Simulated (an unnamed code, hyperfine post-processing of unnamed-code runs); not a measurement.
# Hyperfine shifts in MgCr2O4 from spin-polarised DFT

Wanted: contact shifts and dipolar anisotropies of 25Mg and 17O in paramagnetic MgCr2O4 at 340 K.

What was measured: 25Mg shift 2862 ppm at 320 K, Weiss constant -456.7 K and effective moment 4.25 μB, in “A systematic study of 25Mg NMR in paramagnetic transition metal oxides: applications to Mg-ion battery materials” (2017; doi:10.1039/c6cp06338a). Weiss constant -433 K, in “A systematic study of 25Mg NMR in paramagnetic transition metal oxides: applications to Mg-ion battery materials” (2017; doi:10.1039/c6cp06338a), quoting earlier work.

Calculated with the unnamed code; DFT, PBEsol+U, plane-wave PAW, default files (PAW set soft_2), collinear spin, scalar-relativistic.

Report form: the programs' logs are mostly left out.

In doubt: where a d or f shell is part filled, a hybrid can land on a higher state (unnamed code), so the values of those runs are not to be relied on.

**1. Starting point**

The structure is cubic, space group Fd-3m (No. 227). The conventional cell has a = 8.329 Å, b = 8.329 Å, c = 8.329 Å, α = 90.00°, β = 90.00°, γ = 90.00°. Nearest to Cr lie 6 O at 1.99 Å. Nearest to Mg lie 4 O at 1.97 Å. Nearest to O lie 1 Mg at 1.97 Å and 3 Cr at 1.99 Å. Farther neighbours and most contacts between anions are not listed.

As a file:

```cif
data_structure
_symmetry_space_group_name_H-M 'Fd-3m:1'
_symmetry_Int_Tables_number 227
_cell_length_a 8.3288
_cell_length_b 8.3288
_cell_length_c 8.3288
_cell_angle_alpha 90.000
_cell_angle_beta 90.000
_cell_angle_gamma 90.000
_cell_volume 577.76
loop_
_atom_site_label
_atom_site_type_symbol
_atom_site_symmetry_multiplicity
_atom_site_Wyckoff_symbol
_atom_site_fract_x
_atom_site_fract_y
_atom_site_fract_z
_atom_site_occupancy
Cr1 Cr 16 d 0.37500 0.62500 0.37500 1
Mg1 Mg 8 a 0.25000 0.25000 0.25000 1
O1 O 32 e 0.11371 0.11371 0.38628 1
```

The cell is an entry of the Crystallography Open Database. The atoms were relaxed beforehand at this level of theory at fixed cell, with all moments parallel.

**2. Saturated spin state**

With all Cr moments parallel, the spin density at each nucleus is that of the fully magnetised paramagnet. A Hubbard U holds the open shell closer to the ion than the plain functional does, which changes how much spin reaches the ligands.

Contents of input.yaml:

```yaml
crystal:
  lattice:
    - [0.0, 4.1644, 4.1644]
    - [4.1644, 0.0, 4.1644]
    - [4.1644, 4.1644, 0.0]
  atoms:
    - { symbol: Cr, position: [0.125, 0.625, 0.125], spin: 3.0 }
    - { symbol: Cr, position: [0.125, 0.125, 0.625], spin: 3.0 }
    - { symbol: Cr, position: [0.625, 0.125, 0.125], spin: 3.0 }
    - { symbol: Cr, position: [0.125, 0.125, 0.125], spin: 3.0 }
    - { symbol: Mg, position: [0.75, 0.75, 0.75] }
    - { symbol: Mg, position: [0.5, 0.5, 0.5] }
    - { symbol: O, position: [0.886285, 0.886285, 0.341145] }
    - { symbol: O, position: [0.363715, 0.908855, 0.363715] }
    - { symbol: O, position: [0.886285, 0.886285, 0.886285] }
    - { symbol: O, position: [0.908855, 0.363715, 0.363715] }
    - { symbol: O, position: [0.886285, 0.341145, 0.886285] }
    - { symbol: O, position: [0.363715, 0.363715, 0.908855] }
    - { symbol: O, position: [0.341145, 0.886285, 0.886285] }
    - { symbol: O, position: [0.363715, 0.363715, 0.363715] }
magnetization:
  spin_polarized: true
kpoints:
  mp_grid: { grid: [5, 5, 5] }
scf:
  lower_state_search: "off"
  occupations: { method: fermi_dirac, width: 0.02 }
hamiltonian:
  xc: pbesol
  hubbard: [{ species: Cr, l: d, u_eff: 3.7 }]
output:
  efg:
    contact_densities: true
    quadrupole_moments_barn: { Cr: -0.15, Mg: 0.1994, O: -0.02558 }
  forces: false
  write_density: true
  write_potential: true
  elf: true
  volumetric_format: npy
```

On the command line:

```bash
$ dft run input.yaml --threads 4 --pin off --max-ram 8192MiB --backend cpu --events-out ev --progress --plain --runs-dir out
```

Run time: 14 s. Hardware: 4 threads of Intel Xeon at 2.80GHz (Skylake/Cascade Lake), shared host; peak memory 0.79 GiB.

The cell holds 12.00 μB on 4 Cr, so S = 1.50. The contact field is B = (2μ₀/3) μB ρ_s, 7.769 T for 1 e/Å³, and A_iso = γB/(2πS) sums over all ions. The valence part leaves out the polarisation of the shells that the files keep in the core (H has none; for Li and Na most or all inner electrons count as valence):

| site | atom | atoms in cell | links to Cr | field (T) | valence part (T) | A_iso (MHz) |
| --- | --- | --- | --- | --- | --- | --- |
| Mg | 5 | 2 | 12 Cr through links of 121° (12) | 2.18 | 2.19 | -3.79 |
| O | 7 | 8 | bonded to 3 Cr at 1.99 Å | -2.18 | -2.57 | 8.39 |

Spin density in the ac plane at fractional y = 0.341, with atoms of O within 0.2 Å of it.

Values in e/Å³, 16 rows by 16 columns, each cell a mean:
```
 0.03  0.06  0.06  0.02 -0.02 -0.07 -0.07 -0.01  0.02  0.06  0.06  0.02 -0.01 -0.05 -0.05  0.00
 0.00  0.02  0.03  0.02 -0.01 -0.03 -0.03 -0.03  0.00  0.02  0.03  0.02 -0.01 -0.05 -0.06 -0.05
-0.02  0.00  0.01  0.01  0.00  0.00  0.01  0.01  0.00  0.00  0.01  0.01 -0.01 -0.03 -0.05 -0.05
-0.01  0.00  0.00  0.00  0.00  0.00  0.01  0.01  0.00  0.00  0.00  0.00  0.00 -0.01 -0.01 -0.01
 0.02  0.02  0.01  0.00  0.00  0.00  0.00  0.00  0.00  0.00  0.00  0.00  0.00  0.01  0.02  0.02
 0.08  0.06  0.03  0.01  0.00  0.00  0.00  0.00  0.00  0.00  0.00  0.00  0.00  0.01  0.03  0.06
 0.13  0.12  0.06  0.02  0.00  0.00  0.00  0.00  0.00  0.00  0.00  0.00  0.00  0.00  0.02  0.06
 0.08  0.12  0.07  0.02  0.00  0.00  0.00  0.00  0.00  0.00  0.00  0.00  0.00  0.00  0.00  0.02
 0.02  0.06  0.05  0.01 -0.02 -0.02  0.01  0.01  0.00  0.00  0.00  0.00  0.01  0.01 -0.03 -0.01
-0.02  0.01  0.03  0.01 -0.02 -0.06 -0.02  0.01  0.00  0.00  0.00  0.00  0.01  0.01 -0.03 -0.07
-0.04  0.00  0.02  0.01 -0.01 -0.05 -0.06 -0.02  0.00  0.00  0.00  0.00  0.00  0.00 -0.03 -0.07
-0.02  0.00  0.02  0.02  0.01 -0.01 -0.02 -0.02  0.00  0.00  0.00  0.00  0.00  0.00 -0.01 -0.02
 0.01  0.01  0.02  0.03  0.02  0.01  0.01  0.01  0.02  0.02  0.01  0.00  0.00  0.01  0.02  0.02
 0.07  0.05  0.03  0.02  0.02  0.02  0.03  0.05  0.07  0.06  0.03  0.01  0.00  0.01  0.03  0.06
 0.13  0.12  0.05  0.01  0.00  0.00  0.01  0.06  0.12  0.12  0.06  0.02  0.00  0.00  0.02  0.06
 0.09  0.13  0.07  0.01 -0.02 -0.04 -0.02  0.02  0.08  0.13  0.08  0.02 -0.01 -0.02  0.00  0.03
```
Columns run along a (5.9 Å), rows up along c (5.9 Å). Atoms in or near the plane, at fractional coordinates: O at (0.91, 0.36), O at (0.89, 0.89), O at (0.36, 0.91), O at (0.36, 0.36).

**3. Spin flips**

Above the ordering point the moments are not free: their couplings set the Weiss constant, which scales every shift. Reversing one ion measures these couplings, and shows at once how much of each shift that ion sends.

input.yaml, as its differences from that of step 2:

```diff
@@ -6,6 +6,6 @@
   atoms:
-    - { symbol: Cr, position: [0.125, 0.625, 0.125], spin: 3.0 }
-    - { symbol: Cr, position: [0.125, 0.125, 0.625], spin: 3.0 }
-    - { symbol: Cr, position: [0.625, 0.125, 0.125], spin: 3.0 }
-    - { symbol: Cr, position: [0.125, 0.125, 0.125], spin: 3.0 }
+    - { symbol: Cr, position: [0.125, 0.625, 0.125], spin: -2.5 }
+    - { symbol: Cr, position: [0.125, 0.125, 0.625], spin: 2.5 }
+    - { symbol: Cr, position: [0.625, 0.125, 0.125], spin: 2.5 }
+    - { symbol: Cr, position: [0.125, 0.125, 0.125], spin: 2.5 }
     - { symbol: Mg, position: [0.75, 0.75, 0.75] }
@@ -35,5 +35 @@
   forces: false
-  write_density: true
-  write_potential: true
-  elf: true
-  volumetric_format: npy
```

Wall time 30 s (4 threads); peak memory 0.92 GiB.

The parallel state has -21710.0925 eV at zero smearing. Each flip reverses one ion with all its periodic images. It gives an energy and, by half the change of the contact field, the share of that set of ions in each shift at 340 K (ppm; atoms of one site can get unlike shares):

```csv
atom reversed,energy (eV),change (meV),Mg,O
Cr1,-21710.1266,-34.1,767,-999 / -55
```

In mean-field theory Θ = ΔE (S + 1) / (6 S k_B): Θ = -110 K. Couplings between an ion and its own images are missing, but in this cell they lie beyond the nearest magnetic neighbours. The measured Θ = -456.7 K is used for the shifts.

**4. The ladder of functionals**

Spin transfer to the ligands hangs on how far the functional delocalises the open shell, so other levels show how much the fields depend on it.

Contact fields (T) with all moments parallel; times on 4 threads of Intel Xeon at 2.80GHz (Skylake/Cascade Lake), shared host. HSE06 ran on a 4×4×4 mesh, against 5×5×5 for the first row.

```
              level  moment (μB)     time    Mg      O
PBEsol +U Cr 3.7 eV        12.00     14 s  2.18  -2.18
PBEsol +U Cr 4.5 eV        12.00     17 s  2.06  -2.44
PBEsol +U Cr 2.5 eV        12.00     15 s  2.38  -1.80
   HSE06 (in doubt)        12.00  1.7 min  1.93  -1.27
```

**5. From fields to shifts**

The shift is δ = B · g μB (S + 1) / (3 k_B (T − Θ)) with g = 2; at 340 K and Θ = -457 K one tesla gives 1405 ppm. The anisotropy is a sum over point dipoles on the Cr ions, scaled alike; on atoms bound to Cr, spin in their own p shell adds an anisotropy that this leaves out.

| site | nucleus | δ_iso (ppm) | with Θ = 0 | with the calculated Θ | reduced anisotropy (ppm) | asymmetry |
| --- | --- | --- | --- | --- | --- | --- |
| Mg | 25Mg | 3060 | 7180 | 5430 | 0.0 | 0.00 |
| O | 17O | -3060 | -7170 | -5420 | -234 | 0.00 |

The reduced anisotropy is δ_zz − δ_iso, with zz the principal value farthest from δ_iso.

**6. A run that failed**

One trial run was spoilt on purpose (a misspelt key).

input.yaml, as its differences from that of step 3:

```diff
@@ -6,6 +6,6 @@
   atoms:
-    - { symbol: Cr, position: [0.125, 0.625, 0.125], spin: -2.5 }
-    - { symbol: Cr, position: [0.125, 0.125, 0.625], spin: 2.5 }
-    - { symbol: Cr, position: [0.625, 0.125, 0.125], spin: 2.5 }
-    - { symbol: Cr, position: [0.125, 0.125, 0.125], spin: 2.5 }
+    - { symbol: Cr, position: [0.125, 0.625, 0.125], spin: 3.0 }
+    - { symbol: Cr, position: [0.125, 0.125, 0.625], spin: 3.0 }
+    - { symbol: Cr, position: [0.625, 0.125, 0.125], spin: 3.0 }
+    - { symbol: Cr, position: [0.125, 0.125, 0.125], spin: 3.0 }
     - { symbol: Mg, position: [0.75, 0.75, 0.75] }
@@ -25,4 +25,5 @@
 scf:
-  lower_state_search: "off"
+  lower_state_searc: "off"
   occupations: { method: fermi_dirac, width: 0.02 }
+  max_iter: 50
 hamiltonian:
@@ -34,2 +35,2 @@
     quadrupole_moments_barn: { Cr: -0.15, Mg: 0.1994, O: -0.02558 }
-  forces: false
+  forces: true
```

Run time: 0.06 s. Hardware: 4 threads; peak memory 0.042 GiB.

The program refused it. It gives no fields.

**7. Calculated and measured**

| quantity | T (K) | measured | calculated |
| --- | --- | --- | --- |
| 25Mg shift (ppm) | 320 | 2862 | 3140 |
| Weiss constant (K) | - | -456.7 | -110 |
| effective moment (μB, spin only) | - | 4.25 | 3.87 |
| Weiss constant (K) | - | -433 | -110 |

Shifts are scaled to the temperature of each measurement with the measured Θ. Measured shifts also hold the orbital part, which is left out here.

**8. Results**

```
spin of Cr                                   : 1.50
Weiss constant, mean field (rough, not used) : -110 K
25Mg contact shift at 340 K, Θ = -456.7 K    : 3060 ppm
17O contact shift at 340 K, Θ = -456.7 K     : -3060 ppm
```

What this shows: At 340 K the Cr moments shift 25Mg on Mg by 3060 ppm and 17O on O by -3060 ppm, scaled with the measured Θ. The measured effective moment, which comes from the same fit as the measured Θ, would scale all shifts by 1.20 more. Verdict, on shifts over 150 ppm: 25Mg is off by +10 %. The calculated Θ is 347 K off the measured one, which scales the shifts. Over the levels shown that keep the moment and carry no mark, the field at Mg runs from 2.06 T (PBEsol +U Cr 4.5 eV) to 2.38 T (PBEsol +U Cr 2.5 eV). All this holds only well above the ordering temperature and the strongest exchange, neither of which is computed. The orbital (chemical) shift and the pseudocontact shift from g anisotropy are not included. For anions bound to the magnetic ion the point-dipole anisotropy lacks the spin in their own p orbitals, and their lines are broad and relax fast. The dipole sum is for a spherical crystallite; bulk susceptibility, which broadens real lines, and quadrupolar couplings are left out.

[Logs are printed without paths, hosts, clocks, repeated set-up lines and the standing remarks that a program may print on its own settings, such as how far it seeks lower states.]

[Hosts, paths, dates, database ids (printed as entryN), source tags and the programs' standing remarks are cut or masked in the printed files.]
